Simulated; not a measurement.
# V_N in GaN (P6_3mc): charge-transition levels and formation energies

Aim: at which Fermi levels does V_N in GaN (P6_3mc) change its charge? The model is a cell of 72 host atoms with 1 N taken out.

Program: an electronic-structure code. Level of theory: place-levels on r2SCAN runs: charge-transition levels and formation energies with image-charge correction and potential alignment at the atomic sites; PAW set soft_1. Results are calculated unless marked as measured.

**Measured values to reproduce.**

For GaN, wurtzite (bulk crystal), “Thermoelectric Properties of GaN with Carrier Concentration Modulation: An Experimental and Theoretical Investigation” (2020, arxiv:2008.11387) quotes earlier work: band gap (direct gap at Gamma, literature experimental value) 3.4 eV [Rounded literature gap quoted in passing in the theory part; sample, method and …].

## 1. The starting structure

The cell holds 71 atoms: 36 Ga and 35 N. Its edges and angles: a = 9.550 Å, b = 9.550 Å, c = 10.368 Å, α = 90.0°, β = 90.0°, γ = 120.0°. It derives from GaN (space group P6_3mc). Nearest the centre at fractional (0.556, 0.444, 0.438): Ga26 at 1.95 Å, Ga57 at 1.95 Å, Ga34 at 1.95 Å, Ga33 at 1.95 Å, N59 at 3.18 Å, N28 at 3.18 Å, N35 at 3.18 Å, N32 at 3.18 Å.

Structure file:

```xyz
71
Lattice="9.5498 0.0000 0.0000 -4.7749 8.2704 0.0000 0.0000 0.0000 10.3677" Properties=species:S:1:pos:R:3 pbc="T T T"
Ga    1.5916    0.9189    2.5873
Ga    0.0000    1.8379    5.1792
N     1.5916    0.9189    4.5405
N     0.0000    1.8379    1.9486
Ga    1.5916    0.9189    7.7711
Ga    0.0000    1.8379   10.3630
N     1.5916    0.9189    9.7243
N     0.0000    1.8379    7.1324
Ga    0.0000    3.6757    2.5873
Ga   -1.5916    4.5947    5.1792
N     0.0000    3.6757    4.5405
N    -1.5916    4.5947    1.9486
Ga    0.0000    3.6757    7.7711
Ga   -1.5916    4.5947   10.3630
N     0.0000    3.6757    9.7243
N    -1.5916    4.5947    7.1324
Ga   -1.5916    6.4325    2.5873
Ga   -3.1833    7.3515    5.1792
N    -1.5916    6.4325    4.5405
N    -3.1833    7.3515    1.9486
Ga   -1.5916    6.4325    7.7711
Ga   -3.1833    7.3515   10.3630
N    -1.5916    6.4325    9.7243
N    -3.1833    7.3515    7.1324
Ga    4.7749    0.9189    2.5873
Ga    3.1833    1.8379    5.1792
N     4.7749    0.9189    4.5405
N     3.1833    1.8379    1.9486
Ga    4.7749    0.9189    7.7711
Ga    3.1833    1.8379   10.3630
N     4.7749    0.9189    9.7243
N     3.1833    1.8379    7.1324
Ga    3.1833    3.6757    2.5873
Ga    1.5916    4.5947    5.1792
N     1.5916    4.5947    1.9486
Ga    3.1833    3.6757    7.7711
Ga    1.5916    4.5947   10.3630
N     3.1833    3.6757    9.7243
N     1.5916    4.5947    7.1324
Ga    1.5916    6.4325    2.5873
Ga    0.0000    7.3515    5.1792
N     1.5916    6.4325    4.5405
N     0.0000    7.3515    1.9486
Ga    1.5916    6.4325    7.7711
Ga    0.0000    7.3515   10.3630
N     1.5916    6.4325    9.7243
N     0.0000    7.3515    7.1324
Ga    7.9582    0.9189    2.5873
Ga    6.3665    1.8379    5.1792
N     7.9582    0.9189    4.5405
N     6.3665    1.8379    1.9486
Ga    7.9582    0.9189    7.7711
Ga    6.3665    1.8379   10.3630
N     7.9582    0.9189    9.7243
N     6.3665    1.8379    7.1324
Ga    6.3665    3.6757    2.5873
Ga    4.7749    4.5947    5.1792
N     6.3665    3.6757    4.5405
N     4.7749    4.5947    1.9486
Ga    6.3665    3.6757    7.7711
Ga    4.7749    4.5947   10.3630
N     6.3665    3.6757    9.7243
N     4.7749    4.5947    7.1324
Ga    4.7749    6.4325    2.5873
Ga    3.1833    7.3515    5.1792
N     4.7749    6.4325    4.5405
N     3.1833    7.3515    1.9486
Ga    4.7749    6.4325    7.7711
Ga    3.1833    7.3515   10.3630
N     4.7749    6.4325    9.7243
N     3.1833    7.3515    7.1324
```

Screening for the image-charge correction: ε∞ = (5.83, 5.83, 6.02), ε0 = (10.10, 10.10, 11.19), computed on the host (DFPT, PBEsol, on the r2SCAN cell), and a cell off the functional's own equilibrium shifts the ionic part.

The cell's shortest repeat is 9.5 Å.

## 2. What was run first

Levels follow from differences of total energies between charge states, each relaxed by itself.

Random displacements of about 0.05 Å break the site symmetry at the start, so that the relaxation can reach a distorted minimum if there is one. Forces are taken at one point at (¼, ¼, ¼). The cell holds 1 electron more than the neutral one, with a uniform background that keeps it neutral on the whole.

The sampling was tested on the host first: at the k-points planned (1x1x1 shifted 0.25 0.25 0.25) its energy lies -0.023 eV an atom from the dense-mesh value, a large miss, so this sampling is coarse for the host.

One state's input; the others differ in charge, spin, start and seed, and in occupations where the table says so.

File qm1.relax/input.yaml:

```yaml
crystal:
  lattice:
    - [9.54981763, 0.0, 0.0]
    - [-4.77490882, 8.27038467, 0.0]
    - [0.0, 0.0, 10.36766323]
  atoms:
    - { symbol: Ga, position: [0.22222222, 0.11111111, 0.24955312] }
    - { symbol: Ga, position: [0.11111111, 0.22222222, 0.49955312] }
    - { symbol: "N", position: [0.22222222, 0.11111111, 0.43794688] }
    - { symbol: "N", position: [0.11111111, 0.22222222, 0.18794688] }
    - { symbol: Ga, position: [0.22222222, 0.11111111, 0.74955312] }
    - { symbol: Ga, position: [0.11111111, 0.22222222, 0.99955312] }
    - { symbol: "N", position: [0.22222222, 0.11111111, 0.93794688] }
    - { symbol: "N", position: [0.11111111, 0.22222222, 0.68794688] }
    - { symbol: Ga, position: [0.22222222, 0.44444444, 0.24955312] }
    - { symbol: Ga, position: [0.11111111, 0.55555556, 0.49955312] }
    - { symbol: "N", position: [0.22222222, 0.44444444, 0.43794688] }
    - { symbol: "N", position: [0.11111111, 0.55555556, 0.18794688] }
    - { symbol: Ga, position: [0.22222222, 0.44444444, 0.74955312] }
    - { symbol: Ga, position: [0.11111111, 0.55555556, 0.99955312] }
    - { symbol: "N", position: [0.22222222, 0.44444444, 0.93794688] }
    - { symbol: "N", position: [0.11111111, 0.55555556, 0.68794688] }
    - { symbol: Ga, position: [0.22222222, 0.77777778, 0.24955312] }
    - { symbol: Ga, position: [0.11111111, 0.88888889, 0.49955312] }
    - { symbol: "N", position: [0.22222222, 0.77777778, 0.43794688] }
    - { symbol: "N", position: [0.11111111, 0.88888889, 0.18794688] }
    - { symbol: Ga, position: [0.22222222, 0.77777778, 0.74955312] }
    - { symbol: Ga, position: [0.11111111, 0.88888889, 0.99955312] }
    - { symbol: "N", position: [0.22222222, 0.77777778, 0.93794688] }
    - { symbol: "N", position: [0.11111111, 0.88888889, 0.68794688] }
    - { symbol: Ga, position: [0.55555556, 0.11111111, 0.24955312] }
    - { symbol: Ga, position: [0.44444444, 0.22222222, 0.49955312] }
    - { symbol: "N", position: [0.55555556, 0.11111111, 0.43794688] }
    - { symbol: "N", position: [0.44444444, 0.22222222, 0.18794688] }
    - { symbol: Ga, position: [0.55555556, 0.11111111, 0.74955312] }
    - { symbol: Ga, position: [0.44444444, 0.22222222, 0.99955312] }
    - { symbol: "N", position: [0.55555556, 0.11111111, 0.93794688] }
    - { symbol: "N", position: [0.44444444, 0.22222222, 0.68794688] }
    - { symbol: Ga, position: [0.55555556, 0.44444444, 0.24955312] }
    - { symbol: Ga, position: [0.44444444, 0.55555556, 0.49955312] }
    - { symbol: "N", position: [0.44444444, 0.55555556, 0.18794688] }
    - { symbol: Ga, position: [0.55555556, 0.44444444, 0.74955312] }
    - { symbol: Ga, position: [0.44444444, 0.55555556, 0.99955312] }
    - { symbol: "N", position: [0.55555556, 0.44444444, 0.93794688] }
    - { symbol: "N", position: [0.44444444, 0.55555556, 0.68794688] }
    - { symbol: Ga, position: [0.55555556, 0.77777778, 0.24955312] }
    - { symbol: Ga, position: [0.44444444, 0.88888889, 0.49955312] }
    - { symbol: "N", position: [0.55555556, 0.77777778, 0.43794688] }
    - { symbol: "N", position: [0.44444444, 0.88888889, 0.18794688] }
    - { symbol: Ga, position: [0.55555556, 0.77777778, 0.74955312] }
    - { symbol: Ga, position: [0.44444444, 0.88888889, 0.99955312] }
    - { symbol: "N", position: [0.55555556, 0.77777778, 0.93794688] }
    - { symbol: "N", position: [0.44444444, 0.88888889, 0.68794688] }
    - { symbol: Ga, position: [0.88888889, 0.11111111, 0.24955312] }
    - { symbol: Ga, position: [0.77777778, 0.22222222, 0.49955312] }
    - { symbol: "N", position: [0.88888889, 0.11111111, 0.43794688] }
    - { symbol: "N", position: [0.77777778, 0.22222222, 0.18794688] }
    - { symbol: Ga, position: [0.88888889, 0.11111111, 0.74955312] }
    - { symbol: Ga, position: [0.77777778, 0.22222222, 0.99955312] }
    - { symbol: "N", position: [0.88888889, 0.11111111, 0.93794688] }
    - { symbol: "N", position: [0.77777778, 0.22222222, 0.68794688] }
    - { symbol: Ga, position: [0.88888889, 0.44444444, 0.24955312] }
    - { symbol: Ga, position: [0.77777778, 0.55555556, 0.49955312] }
    - { symbol: "N", position: [0.88888889, 0.44444444, 0.43794688] }
    - { symbol: "N", position: [0.77777778, 0.55555556, 0.18794688] }
    - { symbol: Ga, position: [0.88888889, 0.44444444, 0.74955312] }
    - { symbol: Ga, position: [0.77777778, 0.55555556, 0.99955312] }
    - { symbol: "N", position: [0.88888889, 0.44444444, 0.93794688] }
    - { symbol: "N", position: [0.77777778, 0.55555556, 0.68794688] }
    - { symbol: Ga, position: [0.88888889, 0.77777778, 0.24955312] }
    - { symbol: Ga, position: [0.77777778, 0.88888889, 0.49955312] }
    - { symbol: "N", position: [0.88888889, 0.77777778, 0.43794688] }
    - { symbol: "N", position: [0.77777778, 0.88888889, 0.18794688] }
    - { symbol: Ga, position: [0.88888889, 0.77777778, 0.74955312] }
    - { symbol: Ga, position: [0.77777778, 0.88888889, 0.99955312] }
    - { symbol: "N", position: [0.88888889, 0.77777778, 0.93794688] }
    - { symbol: "N", position: [0.77777778, 0.88888889, 0.68794688] }
  host:
    repeats: [3, 3, 2]
    atoms:
      - { symbol: Ga, position: [0.66666667, 0.33333333, 0.49910624] }
      - { symbol: Ga, position: [0.33333333, 0.66666667, 0.99910624] }
      - { symbol: "N", position: [0.66666667, 0.33333333, 0.87589376] }
      - { symbol: "N", position: [0.33333333, 0.66666667, 0.37589376] }
total_charge: -1
basis:
  ecutwfc: 500
  xc_grid: 2
hamiltonian:
  xc: r2scan
  pseudopotentials: { kind: paw, paw: { folder: soft_1 } }
kpoints:
  mp_grid: { grid: [1, 1, 1], shift: [0.25, 0.25, 0.25] }
scf:
  occupations: { method: fixed }
  max_iter: 100
output:
  forces: true
  charged_corrections:
    epsilon: [5.83, 5.83, 6.02]
    static_epsilon: [10.1, 10.1, 11.19]
    defect_position: [0.555556, 0.444444, 0.437947]
relax:
  f_tol: 0.02
  max_steps: 80
  random_displacement: { amplitude: 0.05, seed: 2137 }
checkpoint:
  write: "../qm1.relax.run"
  compress: false
  write_wavefunctions: true
  write_every: 100000
```

Run with:

```console
dft run input.yaml --threads 8 --pin off --max-ram 15073MiB --backend cpu --events-out ev --progress --plain --runs-dir out
```

Defect states can disperse in a cell of this size, so the energy is taken again at a 2×2×2 shifted mesh, on the relaxed structure.

The run of this state that the levels use, under r2SCAN:

File qm1.point/input.yaml:

```yaml
crystal:
  checkpoint: "../qm1.relax.run"
  host: checkpoint
total_charge: -1
basis:
  ecutwfc: 500
  xc_grid: 2
hamiltonian:
  xc: r2scan
  pseudopotentials: { kind: paw, paw: { folder: soft_1 } }
kpoints:
  mp_grid: { grid: [2, 2, 2], shift: [0.5, 0.5, 0.5] }
scf:
  occupations: { method: fermi_dirac, width: 0.01 }
  max_iter: 100
output:
  forces: true
  eigenvalues: true
  charged_corrections:
    epsilon: [5.83, 5.83, 6.02]
    static_epsilon: [10.1, 10.1, 11.19]
    defect_position: [0.555556, 0.444444, 0.437947]
  eigenstates: { localisation: true }
  populations: true
  band_densities: [{ bands: [v1, v1] }, { bands: [c1, c1] }]
  write_density: true
  write_potential: true
  volumetric_format: npy
checkpoint:
  read: "../qm1.relax.run"
  write: "../qm1.point.run"
  compress: false
  write_wavefunctions: false
  write_every: 100000
```

Relaxations under r2SCAN at one point at (¼, ¼, ¼); times on 8 threads of Arm Neoverse V2, shared host:

| charge | moment (μB) | occupations | outcome | steps | largest displacement against the far atoms (Å) | time |
| --- | --- | --- | --- | --- | --- | --- |
| −1 | 0 | fixed | converged | 7 | 0.30 | 1.7 min |
| 0 | 1 | fixed | converged | 8 | 0.14 | 4.7 min |
| +1 | 0 | fixed | converged | 6 | 0.03 | 93 s |
| +2 | 1 | fixed | converged | 6 | 0.26 | 3.5 min |
| +3 | 0 | fixed | converged | 7 | 0.45 | 1.9 min |

Single points under r2SCAN at a 2×2×2 shifted mesh; times on 8 threads of Arm Neoverse V2, shared host:

| charge | moment (μB) | occupations | outcome | time |
| --- | --- | --- | --- | --- |
| −1 | 0 | fermi-dirac | converged | 84 s |
| 0 | 1 | fermi-dirac | converged | 3.4 min |
| +1 | 0 | fermi-dirac | converged | 84 s |
| +2 | 1 | fermi-dirac | converged | 2.9 min |
| +3 | 0 | fermi-dirac | converged | 86 s |

Distances (Å) from the ideal centre to the nearest atoms after relaxation with r2SCAN:

```
charge  moment (μB)       1.       2.       3.       4.      5.      6.
    −1            0  Ga 1.76  Ga 1.81  Ga 1.83  Ga 1.84  N 3.03  N 3.08
     0            1  Ga 1.86  Ga 1.87  Ga 1.88  Ga 1.90  N 3.10  N 3.10
    +1            0  Ga 1.95  Ga 1.97  Ga 1.97  Ga 1.98  N 3.16  N 3.16
    +2            1  Ga 2.11  Ga 2.13  Ga 2.14  Ga 2.21  N 3.17  N 3.17
    +3            0  Ga 2.32  Ga 2.32  Ga 2.32  Ga 2.41  N 3.17  N 3.17
```

(Continued in part 2 of 2.)

[Logs are printed without paths, hosts, clocks, repeated set-up lines and the standing remarks that a program may print on its own settings, such as how far it seeks lower states.]

[Hosts, paths, dates, database ids (printed as entryN), source tags and the programs' standing remarks are cut or masked in the printed files.]

[Where a table of states has a column of steps, it counts the stored structures, which are thinned; the runs took as many ionic steps or more.]

[A defect's name tells the site on which it was built; relaxed atoms can leave that site.]

[For some hosts the program warned that the k-mesh of the response run may be too coarse for force constants and the static dielectric constant; such warnings are not shown here.]
